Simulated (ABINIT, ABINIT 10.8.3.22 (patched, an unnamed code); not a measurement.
# KMgH3 (Pm-3m): changed settings of a GW run in ABINIT

Aim: change inputs of a GW run on KMgH3 (Pm-3m) and see what moves.

Calculated with ABINIT 10.8.3.22 (patched build); LDA and many-body steps on it, plane waves.

**1. The starting structure**

The structure is cubic, space group Pm-3m (No. 221). Conventional cell: a = 4.025 Å, b = 4.025 Å, c = 4.025 Å, α = 90.00°, β = 90.00°, γ = 90.00°. Nearest to K lie 12 H at 2.85 Å. Nearest to Mg lie 6 H at 2.01 Å. H has 2 Mg at 2.01 Å and 8 H at 2.85 Å and 4 K at 2.85 Å nearest. Farther neighbours are not listed.

As a file:

```cif
data_structure
_symmetry_space_group_name_H-M 'P 1'
_symmetry_Int_Tables_number 1
_cell_length_a 4.0250
_cell_length_b 4.0250
_cell_length_c 4.0250
_cell_angle_alpha 90.000
_cell_angle_beta 90.000
_cell_angle_gamma 90.000
_cell_volume 65.21
loop_
_atom_site_label
_atom_site_type_symbol
_atom_site_fract_x
_atom_site_fract_y
_atom_site_fract_z
_atom_site_occupancy
K1 K 0.00000 0.00000 0.00000 1
Mg2 Mg 0.50000 0.50000 0.50000 1
H3 H 0.00000 0.50000 0.50000 1
H4 H 0.50000 0.00000 0.50000 1
H5 H 0.50000 0.50000 0.00000 1
```

The cell and positions come from the Crystallography Open Database and are kept as given unless a step says otherwise.

**2. Screening, 2×2×2 mesh, 54 bands, screening to 114.3 eV**

This step: ABINIT 10.8.3.22 (patched build); RPA screening on LDA, plane waves, norm-conserving pseudopotentials.

The RPA dielectric matrix is built and inverted for each q.

Contents of run.abi:

```
acell 3*1.0 Angstrom
rprim 
  4.025000000000 0.000000000000 0.000000000000
  0.000000000000 4.025000000000 0.000000000000
  0.000000000000 0.000000000000 4.025000000000
ntypat 3
znucl 19 12 1
natom 5
typat 1 2 3 3 3
xred 
  0.000000000000 0.000000000000 0.000000000000
  0.500000000000 0.500000000000 0.500000000000
  0.000000000000 0.500000000000 0.500000000000
  0.500000000000 0.000000000000 0.500000000000
  0.500000000000 0.500000000000 0.000000000000
pp_dirpath "pseudos"
pseudos "K.upf, Mg.upf, H.upf"
ecut 38
ngkpt 2 2 2
nshiftk 1
shiftk 0 0 0
kptopt 1
chksymbreak 0
istwfk *1
occopt 1
irdwfk 1
optdriver 3
nband 54
ecuteps 4.2
inclvkb 2
awtr 1
symchi 1
indata_prefix "in"
outdata_prefix "out"
tmpdata_prefix "tmp"
```

Run with:

```sh
> abinit run.abi > log
```

The log of the run:

```text
.Version 10.8.3.22 of ABINIT. v10.8.2 released Aug 2026.

 Symmetries : space group Pm -3 m (#221); Bravais cP (primitive cubic)
[... echo of the input left out ...]
== DATASET  1 ==================================================================
-   mpi_nproc: 1, omp_nthreads: -1 (-1 if OMP is not activated)

--- !DatasetInfo
iteration_state: {dtset: 1, }
dimensions: {natom: 5, nkpt: 4, mband: 54, nsppol: 1, nspinor: 1, nspden: 1, mpw: 4950, }
cutoff_energies: {ecut:  38.0, pawecutdg:  -1.0, }
electrons: {nelect:   2.20000000E+01, charge:   0.00000000E+00, occopt:   1.00000000E+00, tsmear:   1.00000000E-02, }

 SCREENING: Calculation of the susceptibility and dielectric matrices

 Based on a program developped by R.W. Godby, V. Olevano, G. Onida, and L. Reining.
 Incorporated in ABINIT by V. Olevano, G.-M. Rignanese, and M. Torrent.
.Using double precision arithmetic ; gwpc =  8

[... cell and pseudopotentials left out ...]
--------------------------------------------------------------------------------

 ==== K-mesh for the wavefunctions ====
 Number of points in the irreducible wedge :     4
[... list of points left out ...]
 Together with 48 symmetry operations and time-reversal symmetry
 yields     8 points in the full Brillouin Zone.

 ==== Q-mesh for the screening function ====
 Number of points in the irreducible wedge :     4
[... list of points left out ...]
 Together with 48 symmetry operations and time-reversal symmetry
 yields     8 points in the full Brillouin Zone.

 setmesh: FFT mesh size selected  =    27x   27x   27
          total number of points  =        19683

 vcoul_init : cutoff-mode = AUXILIARY_FUNCTION
 q-points for optical limit:   1
     1)      0.000010    0.000020    0.000030

- screening: taking advantage of time-reversal symmetry
- Maximum band index for partially occupied states nbvw = 11
- Remaining bands to be divided among processors   nbcw = 43
- Number of bands treated by each node ~43

 Number of electrons calculated from density =   22.0000; Expected =   22.0000
 average of density, n =  0.049995
 r_s =    1.6839
 omega_plasma =   21.5685 [eV]

 calculating chi0 at frequencies [eV] :
  1    0.000000E+00    0.000000E+00
  2    0.000000E+00    2.156849E+01

--------------------------------------------------------------------------------
  q-point number  1        q = ( 0.000000, 0.000000, 0.000000) [r.l.u.]
--------------------------------------------------------------------------------
[... chi0 elements left out ...]
 For q-point:  0.000010 0.000020 0.000030
  dielectric constant =   4.3774
  dielectric constant without local fields =   4.9156

  Average fulfillment of the sum rule on Im[epsilon] for q-point    1 :     44.37  [%]
[... wings left out ...]
  q-point number  2        q = ( 0.500000, 0.000000, 0.000000) [r.l.u.]
--------------------------------------------------------------------------------
[... chi0 elements left out ...]
  Average fulfillment of the sum rule on Im[epsilon] for q-point    2 :     51.36  [%]

 [... 2 further q-points ...]
```

Run time: 8.2 s. Hardware: 1 MPI rank of Arm Neoverse V1, shared host; peak memory 0.17 GiB.

Numbers from this step:

```
ε∞ with local fields, on this mesh, along the program's q direction : 4.377
the same without local fields                                       : 4.916
plasma frequency                                                    : 21.57 eV
plane waves in the screening matrix                                 : 179
```

Local fields lower ε∞ by 11 %. On a Γ-centred mesh this coarse the value itself is usually too large, while a short band sum pulls it down.

**3. Base**

The self-energy is evaluated for the states that the input lists, and the levels follow from it, in one-shot runs by the linearised quasiparticle equation.

This step: G0W0 on LDA, plane waves, norm-conserving pseudopotentials.

run.abi, as its differences from that of step 2:

```diff
@@ -26,8 +26,19 @@
 irdwfk 1
-optdriver 3
+optdriver 4
 nband 54
+gwcalctyp 0
+ecutsigx 38
+symsigma 1
+nkptgw 3
+kptgw 
+  0.5000000000 0.0000000000 0.0000000000
+  0.5000000000 0.5000000000 0.5000000000
+  0.0000000000 0.0000000000 0.0000000000
+bdgw 
+  10 13
+  9 15
+  10 14
 ecuteps 4.2
-inclvkb 2
-awtr 1
-symchi 1
+irdscr 1
+ppmodel 1
 indata_prefix "in"
```

Run with:

```sh
> abinit run.abi > log
```

The log of the run:

```text
.Version 10.8.3.22 of ABINIT. v10.8.2 released Aug 2026.

 Symmetries : space group Pm -3 m (#221); Bravais cP (primitive cubic)
[... echo of the input left out ...]
== DATASET  1 ==================================================================
-   mpi_nproc: 1, omp_nthreads: -1 (-1 if OMP is not activated)

--- !DatasetInfo
iteration_state: {dtset: 1, }
dimensions: {natom: 5, nkpt: 4, mband: 54, nsppol: 1, nspinor: 1, nspden: 1, mpw: 4950, }
cutoff_energies: {ecut:  38.0, pawecutdg:  -1.0, }
electrons: {nelect:   2.20000000E+01, charge:   0.00000000E+00, occopt:   1.00000000E+00, tsmear:   1.00000000E-02, }

 SIGMA: Calculation of the GW corrections

 Based on a program developped by R.W. Godby, V. Olevano, G. Onida, and L. Reining.
 Incorporated in ABINIT by V. Olevano, G.-M. Rignanese, and M. Torrent.
.Using double precision arithmetic ; gwpc =  8

[... cell and pseudopotentials left out ...]
--------------------------------------------------------------------------------

 ==== K-mesh for the wavefunctions ====
 Number of points in the irreducible wedge :     4
[... list of points left out ...]
 Together with 48 symmetry operations and time-reversal symmetry
 yields     8 points in the full Brillouin Zone.

 ==== Q-mesh for screening function ====
 Number of points in the irreducible wedge :     4
[... list of points left out ...]
 Together with 48 symmetry operations and time-reversal symmetry
 yields     8 points in the full Brillouin Zone.

 vcoul_init : cutoff-mode = AUXILIARY_FUNCTION
 q-points for optical limit:   1
     1)      0.000010    0.000020    0.000030
 setmesh: FFT mesh size selected  =    45x   45x   45
          total number of points  =        91125

 Number of electrons calculated from density =   22.0000; Expected =   22.0000
 average of density, n =  0.049995
 r_s =    1.6839
 omega_plasma =   21.5685 [eV]

 === KS Band Gaps ===
  >>>> For spin  1
   Minimum direct gap =   4.2158 [eV], located at k-point      :   0.5000  0.5000  0.5000
   Fundamental gap    =   2.0485 [eV], Top of valence bands at :   0.5000  0.0000  0.0000
                                       Bottom of conduction at :   0.5000  0.5000  0.5000
 SIGMA fundamental parameters:
 PLASMON POLE MODEL  1
 number of plane-waves for SigmaX                 4945
 number of plane-waves for SigmaC and W            179
 number of plane-waves for wavefunctions          4945
 number of bands                                    54
 number of independent spin polarizations            1
 number of spinorial components                      1
 number of k-points in IBZ                           4
 number of q-points in IBZ                           4
 number of symmetry operations                      48
 number of k-points in BZ                            8
 number of q-points in BZ                            8
 number of frequencies for dSigma/dE                 9
 frequency step for dSigma/dE [eV]                0.25
 number of omega for Sigma on real axis              0
 max omega for Sigma on real axis  [eV]           0.00
 zcut for avoiding poles [eV]                     0.10

 EPSILON^-1 parameters (SCR file):
 dimension of the eps^-1 matrix on file            179
 dimension of the eps^-1 matrix used               179
 number of plane-waves for wavefunctions          4945
 number of bands                                    54
 number of q-points in IBZ                           4
 number of frequencies                               2
 number of real frequencies                          1
 number of imag frequencies                          1

 matrix elements of self-energy operator (all in [eV])

 Perturbative Calculation

--- !SelfEnergy_ee
iteration_state: {dtset: 1, }
kpoint     : [   0.500,    0.000,    0.000, ]
spin       : 1
KS_gap     :    5.054
QP_gap     :    7.492
Delta_QP_KS:    2.437
data: !SigmaeeData |
     Band     E0 <VxcDFT>   SigX SigC(E0)      Z dSigC/dE  Sig(E)    E-E0       E
       10  -1.018 -10.065 -13.670   2.441   0.779  -0.284 -10.972  -0.907  -1.925
       11   1.864 -11.059 -14.320   2.148   0.786  -0.272 -11.934  -0.875   0.989
       12   6.918  -9.618  -4.223  -3.482   0.817  -0.224  -8.056   1.562   8.481
       13   6.918  -9.618  -4.223  -3.482   0.817  -0.224  -8.056   1.562   8.481

--- !SelfEnergy_ee
iteration_state: {dtset: 1, }
kpoint     : [   0.500,    0.500,    0.500, ]
spin       : 1
KS_gap     :    4.216
QP_gap     :    6.400
Delta_QP_KS:    2.184
data: !SigmaeeData |
     Band     E0 <VxcDFT>   SigX SigC(E0)      Z dSigC/dE  Sig(E)    E-E0       E
        9  -0.303 -10.514 -14.164   2.443   0.775  -0.290 -11.450  -0.936  -1.240
       10  -0.303 -10.514 -14.164   2.443   0.775  -0.290 -11.450  -0.936  -1.240
[...]
--- !SelfEnergy_ee
iteration_state: {dtset: 1, }
kpoint     : [   0.000,    0.000,    0.000, ]
spin       : 1
KS_gap     :    5.981
QP_gap     :    8.115
Delta_QP_KS:    2.134
data: !SigmaeeData |
     Band     E0 <VxcDFT>   SigX SigC(E0)      Z dSigC/dE  Sig(E)    E-E0       E
[...]
12   7.350  -9.313  -4.160  -3.557   0.814  -0.229  -8.014   1.298   8.649
       13   7.350  -9.313  -4.160  -3.557   0.814  -0.229  -8.014   1.298   8.649
       14   7.350  -9.313  -4.160  -3.557   0.814  -0.229  -8.014   1.298   8.649

== END DATASET(S) ==============================================================
================================================================================

 -outvars: echo values of variables after computation  --------
           etotal      0.0000000000E+00
            nband          54
             nkpt           4
          spgroup         221
 [... the other variables as echoed above ...]

 Calculation completed.
```

It took 10 s on 1 MPI rank; peak memory 0.21 GiB.

Numbers from this step:

```
G0W0 gap on the points computed              : 4.172 eV
starting gap on the mesh                     : 2.048 eV
k of the valence top                         : 0.5, 0, 0
k of the conduction bottom                   : 0.5, 0.5, 0.5
Z at the valence top                         : 0.786
Z at the conduction bottom                   : 0.818
least direct G0W0 gap on the computed points : 6.401 eV
```

The gap on the mesh goes from 2.05 eV to 4.17 eV, a correction of +2.12 eV.

**4. Unknown plasmon-pole model**

run.abi, as its differences from that of step 3:

```diff
@@ -42,3 +42,3 @@
 irdscr 1
-ppmodel 1
+ppmodel 7
 indata_prefix "in"
```

Run with:

```sh
> abinit run.abi > log
```

The log of the run:

```text
.Version 10.8.3.22 of ABINIT. v10.8.2 released Aug 2026.

 Symmetries : space group Pm -3 m (#221); Bravais cP (primitive cubic)
================================================================================
 Values of the parameters that define the memory need of the present run
     intxc =       0    ionmov =       0      iscf =       7    lmnmax =       6
     lnmax =       6     mgfft =      45  mpssoang =       3    mqgrid =    3001
     natom =       5  nloc_mem =       1    nspden =       1   nspinor =       1
    nsppol =       1      nsym =      48    n1xccc =    2501    ntypat =       3
    occopt =       1   xclevel =       1
-    mband =          54        mffmem =           1         mkmem =           4
       mpw =        4950          nfft =       91125          nkpt =           4
================================================================================
  Rough estimation (10% accuracy) of disk space for files :
================================================================================

--------------------------------------------------------------------------------
------------- Echo of variables that govern the present computation ------------
--------------------------------------------------------------------------------
 -outvars: echo values of preprocessed input variables --------
            acell      1.8897261259E+00  1.8897261259E+00  1.8897261259E+00 Bohr

             bdgw          10      13       9      15      10      14
      chksymbreak           0
             ecut      3.80000000E+01 Hartree
          ecuteps      4.20000000E+00 Hartree
         ecutsigx      3.80000000E+01 Hartree
          ecutwfn      3.80000000E+01 Hartree
-          fftalg         112
           irdscr           1
           irdwfk           1

[...]
--- l  ekb(1:nproj) -->
[...]
1   -6.545315   -2.523783
 pspatm: atomic psp has been read  and splines computed

- H Generated using ONCVPSP code by D. R. Hamann
-  1.00000   1.00000  180309                  znucl, zion, pspdat
12 -1012 1 -1 1180                            pspcod,pspxc,lmax,lloc,mmax
     nproj     2     1     0
  pspatm : epsatm=    0.35439867
         --- l  ekb(1:nproj) -->
             0   -1.665338   -0.519510
             1   -0.275071
 pspatm: atomic psp has been read  and splines computed

   4.07352657E+02                                ecore*ucvol(ha*bohr**3)
--------------------------------------------------------------------------------

 ==== K-mesh for the wavefunctions ====
 Number of points in the irreducible wedge :     4
 Reduced coordinates and weights :

     1)     0.00000000E+00  0.00000000E+00  0.00000000E+00       0.12500
     2)     5.00000000E-01  0.00000000E+00  0.00000000E+00       0.37500
     3)     5.00000000E-01  5.00000000E-01  0.00000000E+00       0.37500
[...]
Together with 48 symmetry operations and time-reversal symmetry
 yields     8 points in the full Brillouin Zone.

 ==== Q-mesh for screening function ====
 Number of points in the irreducible wedge :     4
 Reduced coordinates and weights :

[...]
3)     5.00000000E-01  5.00000000E-01  0.00000000E+00       0.37500
     4)     5.00000000E-01  5.00000000E-01  5.00000000E-01       0.12500

 Together with 48 symmetry operations and time-reversal symmetry
 yields     8 points in the full Brillouin Zone.

 vcoul_init : cutoff-mode = AUXILIARY_FUNCTION
 q-points for optical limit:   1
     1)      0.000010    0.000020    0.000030
 setmesh: FFT mesh size selected  =    45x   45x   45
          total number of points  =        91125

 Number of electrons calculated from density =   22.0000; Expected =   22.0000
 average of density, n =  0.049995
 r_s =    1.6839
 omega_plasma =   21.5685 [eV]

--- !BUG
message: |
    Wrong ppm%model: 7

  Action: contact ABINIT group (please attach the output of `abinit -b`)

--- from the log ---
Wrong ppm%model: 7
```

Elapsed: 2.6 s, on 1 MPI rank; peak memory 0.18 GiB.

The run stopped with an error after 2.6 s.

The program's words: Wrong ppm%model: 7

The fault put into this input: unknown plasmon-pole model.

**5. Side by side**

Times are wall times on 1 MPI rank of Arm Neoverse V1, shared host, good to a factor of about two. A run's time includes the screening step that it read.

```csv
run,mesh,bands,screening cutoff (eV),DFT gap (eV),gap on the mesh (eV),direct (eV),ε∞ used,time
base,2×2×2,54,114.3,2.048,4.172,6.401,4.38,18 s
```

**6. What came out**

```
base         : 4.172 eV
known limits : not at the basis limit; coarse k mesh
```

In words: Bands and cutoff are finite, so the gap is not at the basis limit. The miss can reach some tenths of an eV and take either sign; the mesh is an error of its own. In the G0W0 run levels were corrected at 3 k points alone, so a gap called «on the mesh» is the least over those, and an edge elsewhere would be missed. The 2×2×2 mesh is coarse for this cell, which bears on the long-range parts of exchange and screening. This is the ideal cubic cell; many perovskites, halides above all, are cubic only on average, and local tilts or off-centring can widen the gap.

[Paths, hosts, dates, memory and timing lines, banners, echoed tables and standing remarks are left out of the program output.]

[Logs are printed without paths, hosts, clocks, repeated set-up lines and the standing remarks that a program may print on its own settings, such as how far it seeks lower states.]

[Runs of the session that timed out or met a known fault of the program may be left out.]

[Hosts, paths, dates, database ids (printed as entryN), source tags and the programs' standing remarks are cut or masked in the printed files.]

[G0W0 gaps are taken among the corrected bands and points alone; a level outside them can change the order at an edge.]

[Where the unnamed code stands beside ABINIT at settings called matched, ABINIT's density can come from a denser mesh and the files from another edition; pairs whose starting gaps differed by over 0.03 eV were left out, so agreement reads better than it is.]
